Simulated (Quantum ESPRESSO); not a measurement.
## ZnS: electronic free energy of the static lattice less the lowest against volume, fitted and tested on a withheld row

The database entry behind the starting cell differs from later determinations by our own check (about 0.1 % short), so it need not match the best structure at ambient conditions.

System: ZnS, 1 Zn and 1 S in the cell, space group F-43m. From the study “ZnS (F-43m): from Born charge to LO-TO splitting”.

Method: DFT LDA, scalar-relativistic, plane waves, JTH PAW pseudopotentials (Quantum ESPRESSO 7.5). Settings shared by all rows: cutoff 60 Ry, 8×8×8 k-mesh, fixed occupations, SCF threshold 1.00e-12 Ry.

Each row is one run; the cell is scaled evenly and the fractional positions agree within 0.0002.

Computed values, one withheld (times on 4 MPI ranks of AMD EPYC 9B45 (Zen 5), shared host):

| volume (Å³/atom) | electronic free energy of the static lattice less the lowest (meV/atom) | time |
| --- | --- | --- |
| 17.436 | 20.26 | 4.1 s |
| 17.992 | 4.78 | 4.1 s |
| 18.549 | 0.00 | 4.1 s |
| 19.105 | ? | 4.2 s |
| 19.662 | 16.25 | 4.6 s |

Q: Choose a law, fit it, and give the withheld electronic free energy of the static lattice less the lowest (volume = 19.105 Å³/atom).

**Law.** Energy against volume follows the Birch–Murnaghan form, which is a polynomial in the Eulerian strain: second order (which fixes B′ at 4), a parabola in t = (V/18.549)^(−2/3) − 1. In symbols, E = c0 + c1 t + c2 t², with electronic free energy of the static lattice less the lowest in meV/atom.

**Fit.** Least squares on 4 rows gives c0 = -0.037644, c1 = 4.2159 and c2 = 11334.

| volume (Å³/atom) | t | computed | fit | computed − fit |
| --- | --- | --- | --- | --- |
| 17.436 | 0.042115 | 20.26 | 20.243 | 0.017 |
| 17.992 | 0.020534 | 4.78 | 4.828 | -0.048 |
| 18.549 | 0 | 0.00 | -0.038 | 0.038 |
| 19.662 | -0.038103 | 16.25 | 16.257 | -0.007 |

The slope vanishes at t = -1.86e-4, so the minimum lies at V = 18.549 × (1 + t)^(−3/2) = 18.55 Å³/atom. There B = V d²E/dV² = (4/9)(1 + t)² (d²E/dt²) / V = 87 GPa.

**Prediction.** At volume = 19.105 Å³/atom, t = -0.019497, so the law predicts 4.189 meV/atom. The computed value is 4.28 meV/atom, 0.091 above the prediction. The row lies between fitted rows, so this is an interpolation.

[Hosts, paths, dates, database ids (printed as entryN), source tags and the programs' standing remarks are cut or masked in the printed files.]
